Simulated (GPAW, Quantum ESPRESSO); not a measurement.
# Cl K ELNES/XANES of RbCl (Pm-3m) from DFT

Do two independent programs agree on the Cl K edge of RbCl (Pm-3m)? The same cell and functional are run with XSpectra and with GPAW.

Main program and level: Quantum ESPRESSO 7.5; core-hole supercells, plane-wave PAW LDA (first program; GPAW 26.7.0 follows as the second).

## (1) The starting structure

It takes space group Pm-3m (No. 221, cubic). Conventional cell: a = 3.740 Å, b = 3.740 Å, c = 3.740 Å, α = 90.00°, β = 90.00°, γ = 90.00°. Rb has 8 Cl at 3.24 Å nearest. Nearest to Cl lie 8 Rb at 3.24 Å. Farther neighbours and most contacts between anions are not listed.

## (2) Ground state of the crystal (Quantum ESPRESSO)

The ground state comes first: it tells whether the system has a gap, which decides how the excited electron is treated.

scf.in reads:

```
&control
   calculation='scf', prefix='x', pseudo_dir='../pp', outdir='tmp', tprnfor=.true.
/
&system
   ibrav=0, nat=2, ntyp=2, nbnd=12
   ecutwfc=51, ecutrho=290
   occupations='smearing', smearing='mv', degauss=0.015
/
&electrons
   conv_thr=2.0e-08, electron_maxstep=120
   mixing_beta=0.5
/
ATOMIC_SPECIES
Rb 1.0 Rb.lda-spn-kjpaw.UPF
Cl3 1.0 Cl.lda-nl-kjpaw.UPF
CELL_PARAMETERS angstrom
  3.74000000 0.00000000 0.00000000
  0.00000000 3.74000000 0.00000000
  0.00000000 0.00000000 3.74000000
ATOMIC_POSITIONS crystal
Rb   0.00000000 0.00000000 0.00000000
Cl3  0.50000000 0.50000000 0.50000000
K_POINTS automatic
7 7 7 0 0 0
```

Rb.lda-spn-kjpaw.ld1.in reads:

```
&input
   title='Rb', zed=37., rel=1, iswitch=3, dft='PZ',
   config='[Kr] 5s1 5p0 4d-1'
/
&inputp
   file_pseudopw='Rb.lda-spn-kjpaw.UPF', author='',
   lpaw=.true.,
   pseudotype=3,
   lloc=-1,
   rcloc=1.5,
   which_augfun='PSQ',
   rmatch_augfun_nc=.true.,
   nlcc=.true.,
   new_core_ps=.true.,
   rcore=1.2,
   tm=.true.,
   lgipaw_reconstruction=.true., use_paw_as_gipaw=.true.
/
6
4S  1  0  2.00  0.00  1.30  1.50  0.0
5S  2  0  1.00  0.00  1.30  1.50  0.0
4P  2  1  6.00  0.00  1.40  1.60  0.0
5P  3  1  0.00  0.00  1.40  1.60  0.0
4D  3  2  0.00  0.05  1.20  1.80  0.0
4D  3  2  0.00  1.00  1.20  1.80  0.0
```

Cl.lda-nl-kjpaw.ld1.in reads:

```
&input
   title='Cl', zed=17., rel=1, iswitch=3, dft='PZ',
   config='[Ne] 3s2 3p5 3d-1'
/
&inputp
   file_pseudopw='Cl.lda-nl-kjpaw.UPF', author='',
   lpaw=.true.,
   pseudotype=3,
   lloc=2,
   which_augfun='PSQ',
   rmatch_augfun_nc=.true.,
   nlcc=.true.,
   new_core_ps=.true.,
   rcore=1.3,
   tm=.true.,
   lgipaw_reconstruction=.true., use_paw_as_gipaw=.true.
/
5
3S  1  0  2.00  0.00  1.20  1.30  0.0
3S  1  0  0.00  6.20  1.20  1.30  0.0
3P  2  1  5.00  0.00  1.30  1.60  0.0
3P  2  1  0.00  3.20  1.30  1.60  0.0
3D  3  2  0.00  1.50  1.10  1.10  0.0
```

Run with:

```
$ OMP_NUM_THREADS=1 mpirun --oversubscribe --bind-to none -np 4 pw.x -nk 4 -in scf.in > scf.out
```

Output:

```text
     [... banner and references ...]
using ibrav=0 with symmetry is DISCOURAGED, use correct ibrav instead

     G-vector sticks info
     --------------------

     Using Slab Decomposition

     bravais-lattice index     =            0
     lattice parameter (alat)  =       7.0676  a.u.
     unit-cell volume          =     353.0298 (a.u.)^3
     number of atoms/cell      =            2
     number of atomic types    =            2
     number of electrons       =        16.00
     number of Kohn-Sham states=           12
     kinetic-energy cutoff     =      51.0000  Ry
     charge density cutoff     =     290.0000  Ry
     scf convergence threshold =      2.0E-08
     mixing beta               =       0.5000
     number of iterations used =            8  plain     mixing
     Exchange-correlation= SLA  PZ   NOGX NOGC
                           (   1   1   0   0   0   0   0)

     celldm(1)=   7.067576  celldm(2)=   0.000000  celldm(3)=   0.000000
     celldm(4)=   0.000000  celldm(5)=   0.000000  celldm(6)=   0.000000

     crystal axes: (cart. coord. in units of alat)
               a(1) = (   1.000000   0.000000   0.000000 )
               a(2) = (   0.000000   1.000000   0.000000 )
               a(3) = (   0.000000   0.000000   1.000000 )

     reciprocal axes: (cart. coord. in units 2 pi/alat)
               b(1) = (  1.000000  0.000000  0.000000 )
               b(2) = (  0.000000  1.000000  0.000000 )
               b(3) = (  0.000000  0.000000  1.000000 )

     PseudoPot. #1 for Rb:     Pseudo is Projector augmented-wave + core cor, Zval =  9.0

     PseudoPot. #2 for Cl:     Pseudo is Projector augmented-wave + core cor, Zval =  7.0

     atomic species   valence    mass     pseudopotential
     Rb                9.00     1.00000     Rb( 1.00)
     Cl3               7.00     1.00000     Cl( 1.00)

     48 Sym. Ops., with inversion, found

   Cartesian axes

     site n.     atom                  positions (alat units)
         1        Rb     tau(   1) = (   0.0000000   0.0000000   0.0000000  )
         2        Cl3    tau(   2) = (   0.5000000   0.5000000   0.5000000  )

     number of k points=    20  Marzari-Vanderbilt smearing, width (Ry)=  0.0150
                       cart. coord. in units 2pi/alat
        k(    1) = (   0.0000000   0.0000000   0.0000000), wk =   0.0058309
        k(    2) = (   0.0000000   0.0000000   0.1428571), wk =   0.0349854
        k(    3) = (   0.0000000   0.0000000   0.2857143), wk =   0.0349854
        k(    4) = (   0.0000000   0.0000000   0.4285714), wk =   0.0349854
        k(    5) = (   0.0000000   0.1428571   0.1428571), wk =   0.0699708
[...]
k(   18) = (   0.2857143   0.2857143   0.4285714), wk =   0.1399417
        k(   19) = (   0.2857143   0.4285714   0.4285714), wk =   0.1399417
        k(   20) = (   0.4285714   0.4285714   0.4285714), wk =   0.0466472

     Dense  grid:    29423 G-vectors     FFT dimensions: (  40,  40,  40)

     Smooth grid:    17365 G-vectors     FFT dimensions: (  36,  36,  36)

     Initial potential from superposition of free atoms

     starting charge      15.9817, renormalised to      16.0000
     Starting wfcs are   12 randomized atomic wfcs
     Checking if some PAW data can be deallocated...

     per-process dynamical memory:    28.2 Mb

     Self-consistent Calculation

     iteration #  1     ecut=    51.00 Ry     beta= 0.50
     Davidson diagonalization with overlap
     ethr =  1.00E-02,  avg # of iterations =  6.7

     Threshold (ethr) on eigenvalues was too large:
     Diagonalizing with lowered threshold

     Davidson diagonalization with overlap
     ethr =  3.67E-04,  avg # of iterations =  3.1

     total energy              =    -309.61075911 Ry
     estimated scf accuracy    <       0.05731515 Ry

     iteration #  2     ecut=    51.00 Ry     beta= 0.50
     Davidson diagonalization with overlap
     ethr =  3.58E-04,  avg # of iterations =  2.5

     total energy              =    -309.62446573 Ry
     estimated scf accuracy    <       0.00341353 Ry

     iteration #  3     ecut=    51.00 Ry     beta= 0.50
     Davidson diagonalization with overlap
     ethr =  2.13E-05,  avg # of iterations =  4.9

     total energy              =    -309.62459668 Ry
     estimated scf accuracy    <       0.00059060 Ry

     iteration #  4     ecut=    51.00 Ry     beta= 0.50
     Davidson diagonalization with overlap
     ethr =  3.69E-06,  avg # of iterations =  2.9

     total energy              =    -309.62463534 Ry
     estimated scf accuracy    <       0.00001680 Ry

     iteration #  5     ecut=    51.00 Ry     beta= 0.50
     Davidson diagonalization with overlap
     ethr =  1.05E-07,  avg # of iterations =  2.1

     total energy              =    -309.62464079 Ry
     estimated scf accuracy    <       0.00000147 Ry

     iteration #  6     ecut=    51.00 Ry     beta= 0.50
     Davidson diagonalization with overlap
     ethr =  9.18E-09,  avg # of iterations =  2.0

     total energy              =    -309.62464120 Ry
     estimated scf accuracy    <       0.00000022 Ry

     iteration #  7     ecut=    51.00 Ry     beta= 0.50
     Davidson diagonalization with overlap
     ethr =  1.40E-09,  avg # of iterations =  2.0

     End of self-consistent calculation

          k = 0.0000 0.0000 0.0000 (  2109 PWs)   bands (ev):

   -20.4902  -8.8032  -4.3379  -4.3379  -4.3379   3.7123   3.7123   3.7123
     9.0732   9.5370   9.5370  15.1217

          k = 0.0000 0.0000 0.1429 (  2156 PWs)   bands (ev):

   -20.4769  -8.8192  -4.3992  -4.3140  -4.3140   3.2514   3.6706   3.6706
     9.6588   9.7246  10.1309  14.9756

          k = 0.0000 0.0000 0.2857 (  2172 PWs)   bands (ev):

   -20.4467  -8.8615  -4.5111  -4.2592  -4.2592   2.4204   3.5736   3.5736
    10.2623  10.9598  11.5082  14.8264

          k = 0.0000 0.0000 0.4286 (  2144 PWs)   bands (ev):

   -20.4222  -8.9018  -4.5758  -4.2142  -4.2142   1.8654   3.4925   3.4925
    10.9731  12.2470  12.6282  13.5710

          k = 0.0000 0.1429 0.1429 (  2165 PWs)   bands (ev):

   -20.4639  -8.8200  -4.4877  -4.3030  -4.2916   3.0833   3.4756   3.6469
    10.0608  10.1214  10.4969  14.6391

[...]
k = 0.2857 0.2857 0.4286 (  2180 PWs)   bands (ev):

   -20.3475  -8.5357  -4.8742  -4.6857  -4.6150   2.4771   2.5989   3.0374
    11.7823  12.2229  12.5482  13.6858

          k = 0.2857 0.4286 0.4286 (  2183 PWs)   bands (ev):

   -20.3270  -8.4400  -4.9048  -4.8898  -4.5921   2.3960   2.4311   2.7552
    11.8139  12.5034  12.9652  13.3617

          k = 0.4286 0.4286 0.4286 (  2209 PWs)   bands (ev):

   -20.3071  -8.3660  -4.8409  -4.8212  -4.8212   2.1936   2.1936   2.3141
    12.8688  13.4571  13.4571  14.3157

     the Fermi energy is     7.2392 ev

!    total energy              =    -309.62464125 Ry
     total all-electron energy =     -6876.050729 Ry
     estimated scf accuracy    <          2.4E-09 Ry
     smearing contrib. (-TS)   =      -0.00000000 Ry
     internal energy E=F+TS    =    -309.62464125 Ry

     The total energy is F=E-TS. E is the sum of the following terms:
     one-electron contribution =      -6.49589574 Ry
     hartree contribution      =      11.29418054 Ry
     xc contribution           =     -26.22792601 Ry
     ewald contribution        =     -66.48568393 Ry
     one-center paw contrib.   =    -221.70931610 Ry

     convergence has been achieved in   7 iterations

     Forces acting on atoms (cartesian axes, Ry/au):

     atom    1 type  1   force =     0.00000000    0.00000000    0.00000000
     atom    2 type  2   force =     0.00000000    0.00000000    0.00000000

     Total force =     0.000000     Total SCF correction =     0.000000

     XML data file, charge density, pseudopotentials, collected wavefunctions

=------------------------------------------------------------------------------=
   JOB DONE.
=------------------------------------------------------------------------------=
```

Run time: 2.9 s. Hardware: 4 MPI ranks of Arm Neoverse V2, shared host; peak memory 0.08 GiB; 11 s of CPU time.

Absorbing atoms carry a label of their own (element plus a letter or digit), as the spectrum program needs them as separate species.

The mesh shows a gap of 5.33 eV, so the hole is first treated in a charged cell, without the excited electron.

## (3) Spectrum without a core hole, Cl atom 2 (Quantum ESPRESSO)

This cheap baseline ignores the attraction of the hole: it shows the absorber's empty states as they are in the ground state.

The absorber has 8 Rb at 3.24 Å (cubic, site symmetry m-3m).

xspectra.in reads:

```
&input_xspectra
   calculation='xanes_dipole', edge='K'
   prefix='x', outdir='tmp', xiabs=2, xe0=6.408
   xonly_plot=.false., x_save_file='xanes.sav'
   xniter=3000, xcheck_conv=20, xerror=0.005
   xcoordcrys=.false., xepsilon(1)=1, xepsilon(2)=0, xepsilon(3)=0
/
&plot
   xnepoint=413, xemin=-10, xemax=45, terminator=.true., cut_occ_states=.true.
   xgamma=0.4
/
&pseudos
   filecore='../Cl.wfc'
/
&cut_occ
   cut_desmooth=0.1, cut_stepl=0.05, cut_stepu=0.05, cut_ierror=1e-5
/
6 6 6 0 0 0
```

Run with:

```
$ OMP_NUM_THREADS=1 mpirun --oversubscribe --bind-to none -np 4 xspectra.x -nk 4 -in xspectra.in > xspectra.out
```

Output:

```text
     [... banner and references ...]
Reading input_file

     calculation: xanes_dipole

     xepsilon  [cartesian coordinates]:   1.000000   0.000000   0.000000

     xonly_plot: FALSE
        => complete calculation: Lanczos + spectrum plot

     filecore (core-wavefunction file): ../Cl.wfc

     main plot parameters:
        cut_occ_states: TRUE
        gamma_mode:  constant
        -> using xgamma [eV]:  0.40
        xemin [eV]: -10.00
        xemax [eV]:  45.00
        xnepoint:  413
        xe0 [eV]:   6.408000 (energy zero read in input file)

[...]
Results of STEP 1 successfully written in x_save_file
     x_save_file name:
     ->  xanes.sav
     x_save_file version:  2

     ... End STEP 1 ...

     ... Begin STEP 2 ...

     The spectrum is calculated using the following parameters:
        xe0 [eV]:    6.4080
        the occupied states are elimintate from the spectrum
        xemin [eV]: -10.00
        xemax [eV]:  45.00
        xnepoint:  413
        constant broadening parameter [eV]:    0.400
        Core level energy [eV]:  -2822.
         (from electron binding energy of neutral atoms in X-ray data booklet)

     Cross-section successfully written in xanes.dat

     ... End STEP 2 ...

                                END JOB XSpectra
```

Wall time 13 s (4 MPI ranks); peak memory 0.07 GiB.

The Cl K spectrum, Cl atom 2, no core hole (energy from the lowest empty level; intensity scaled to a mean of 1 over the first 20 eV; the points at xe0, where the cut of filled states can leave a spike, are interpolated):

```
E (eV)  intensity
  -2.0       0.04
  -1.0       0.06
   0.0       0.11
   1.0       0.34
   2.0       0.82
   3.0       1.05
   4.0       1.42
   5.0       2.58
   6.0       1.71
   7.0       1.00
   8.0       0.55
   9.0       0.62
  10.0       0.95
  11.0       0.60
  12.0       0.81
  13.0       0.72
  14.0       0.71
  15.0       0.92
  16.0       0.95
  17.0       0.93
  18.0       1.20
  19.0       1.31
  20.0       1.13
  21.0       0.82
  22.0       0.93
  23.0       0.98
  24.0       0.68
  25.0       0.87
  26.0       1.32
  27.0       1.12
  28.0       0.87
  29.0       0.93
  30.0       0.95
  31.0       0.93
  32.0       0.95
```

Main maxima below 24 eV (height): 5.0 eV (2.59), 9.8 eV (1.00), 12.3 eV (0.82), 15.6 eV (1.07), 18.4 eV (1.45) and 22.8 eV (1.07). A K edge sees empty p states on the absorber.

## (4) Another broadening

The final state's lifetime shortens with energy, so measured features broaden above the edge; the saved Lanczos coefficients are redrawn with a width that grows.

xspectra_plot.in reads:

```
&input_xspectra
   calculation='xanes_dipole', edge='K'
   prefix='x', outdir='tmp', xiabs=2, xe0=6.408
   xonly_plot=.true., x_save_file='xanes.sav'
   xniter=3000, xcheck_conv=20, xerror=0.005
   xcoordcrys=.false., xepsilon(1)=1, xepsilon(2)=0, xepsilon(3)=0
/
&plot
   xnepoint=413, xemin=-10, xemax=45, terminator=.true., cut_occ_states=.true.
   gamma_mode='variable', gamma_energy(1)=4, gamma_energy(2)=25, gamma_value(1)=0.32, gamma_value(2)=2.5
/
&pseudos
   filecore='../Cl.wfc'
/
&cut_occ
   cut_desmooth=0.1, cut_stepl=0.05, cut_stepu=0.05, cut_ierror=1e-5
/
6 6 6 0 0 0
```

Run with:

```
$ OMP_NUM_THREADS=1 xspectra.x -in xspectra_plot.in > xspectra_plot.out
```

Output:

```text
     [... banner and references ...]
Reading input_file
     -------------------------------------------------------------------------

     calculation: xanes_dipole

     xonly_plot: TRUE
        => only the spectrum plot

     main plot parameters:
        cut_occ_states: TRUE
        gamma_mode:  variable
        -> first, constant up to point ( 4.00, 0.32) [eV]
        -> then, linear up to point (25.00, 2.50) [eV]
        -> finally, constant up to xemax
        xemin [eV]: -10.00
        xemax [eV]:  45.00
        xnepoint:  413
[...]
xemin [eV]: -10.00
        xemax [eV]:  45.00
        xnepoint:  413
        energy-dependent broadening parameter:
         -> first, constant up to point ( 4.00, 0.32) [eV]
         -> then, linear up to point (25.00, 2.50) [eV]
         -> finally, constant up to xemax
        Core level energy [eV]:  -2822.
         (from electron binding energy of neutral atoms in X-ray data booklet)

     Cross-section successfully written in xanes.dat

     -------------------------------------------------------------------------
                                END JOB XSpectra
     -------------------------------------------------------------------------
[key lines of the parts left out:]
Fermi level [eV]:   3.7429
```

Wall time 2 s (1 MPI rank); peak memory 0.05 GiB.

With a Lorentzian half width 0.32 eV up to 4 eV, rising linearly to 2.5 eV at 25 eV (counted from xe0, 2.7 eV below the zero used here), the maxima are 5.1 eV (2.22), 9.8 eV (0.83) and 18.7 eV (1.07).

## (5) Reference energy of the supercell (Quantum ESPRESSO)

The photon energy needs a difference of total energies, so the cell and mesh of the coming hole run are first run without a hole.

scf.in reads:

```
&control
   calculation='scf', prefix='x', pseudo_dir='../pp', outdir='tmp', tprnfor=.true.
/
&system
   ibrav=0, nat=8, ntyp=2, nbnd=36
   ecutwfc=51, ecutrho=290
   occupations='fixed'
/
&electrons
   conv_thr=8.0e-08, electron_maxstep=120
   mixing_beta=0.5
/
ATOMIC_SPECIES
Rb 1.0 Rb.lda-spn-kjpaw.UPF
Cl 1.0 Cl.lda-nl-kjpaw.UPF
CELL_PARAMETERS angstrom
  3.74000000 3.74000000 3.74000000
  -3.74000000 3.74000000 -3.74000000
  -3.74000000 -3.74000000 3.74000000
ATOMIC_POSITIONS crystal
Rb   0.00000000 0.00000000 0.00000000
Rb   0.00000000 0.50000000 0.50000000
Rb   0.50000000 0.00000000 0.50000000
Rb   0.50000000 0.50000000 0.00000000
Cl   0.50000000 0.00000000 0.00000000
Cl   0.50000000 0.50000000 0.50000000
Cl   0.00000000 0.00000000 0.50000000
Cl   0.00000000 0.50000000 0.00000000
K_POINTS automatic
4 4 4 0 0 0
```

Run with:

```
$ OMP_NUM_THREADS=1 mpirun --oversubscribe --bind-to none -np 4 pw.x -nk 4 -in scf.in > scf.out
```

Output:

```text
     [... banner and references ...]
[banner, memory and clock lines left out]
Found identity + (  0.0000 -0.5000 -0.5000) symmetry
     This is a supercell, fractional translations are disabled
     using ibrav=0 with symmetry is DISCOURAGED, use correct ibrav instead

     G-vector sticks info

     bravais-lattice index     =            0
     lattice parameter (alat)  =      12.2414  a.u.
     unit-cell volume          =    1412.1193 (a.u.)^3
     number of atoms/cell      =            8
[...]
Forces acting on atoms (cartesian axes, Ry/au):

     atom    1 type  1   force =     0.00000000   -0.00000000   -0.00000000
     atom    2 type  1   force =     0.00000000    0.00000000   -0.00000000
     atom    3 type  1   force =    -0.00000000    0.00000000   -0.00000000
[...]
atom    7 type  2   force =    -0.00000000   -0.00000000   -0.00000000
     atom    8 type  2   force =     0.00000000   -0.00000000   -0.00000000

     Total force =     0.000000     Total SCF correction =     0.000000

     XML data file, charge density, pseudopotentials, collected wavefunctions
[key lines of the parts left out:]
!    total energy              =   -1238.49855984 Ry
convergence has been achieved in   8 iterations
```

Wall time 14 s (4 MPI ranks); peak memory 0.24 GiB.

Reference energy: -374213.744 eV with the cores included.

(Part 1 of 4 ends here.)

[Banner, clock and machine lines of the logs are left out without a mark of their own.]

[Logs are printed without paths, hosts, clocks, repeated set-up lines and the standing remarks that a program may print on its own settings, such as how far it seeks lower states.]

[Hosts, paths, dates, database ids (printed as entryN), source tags and the programs' standing remarks are cut or masked in the printed files.]

[Lists of maxima count a maximum above −3 eV only where it reaches 4 % of the highest in the window and stands out from its surroundings by 2 % of it (1.5 % where it reaches 55 %); shoulders and weaker maxima are passed over, and of the rest the first, up to two pre-edge ones and the few strongest are named.]
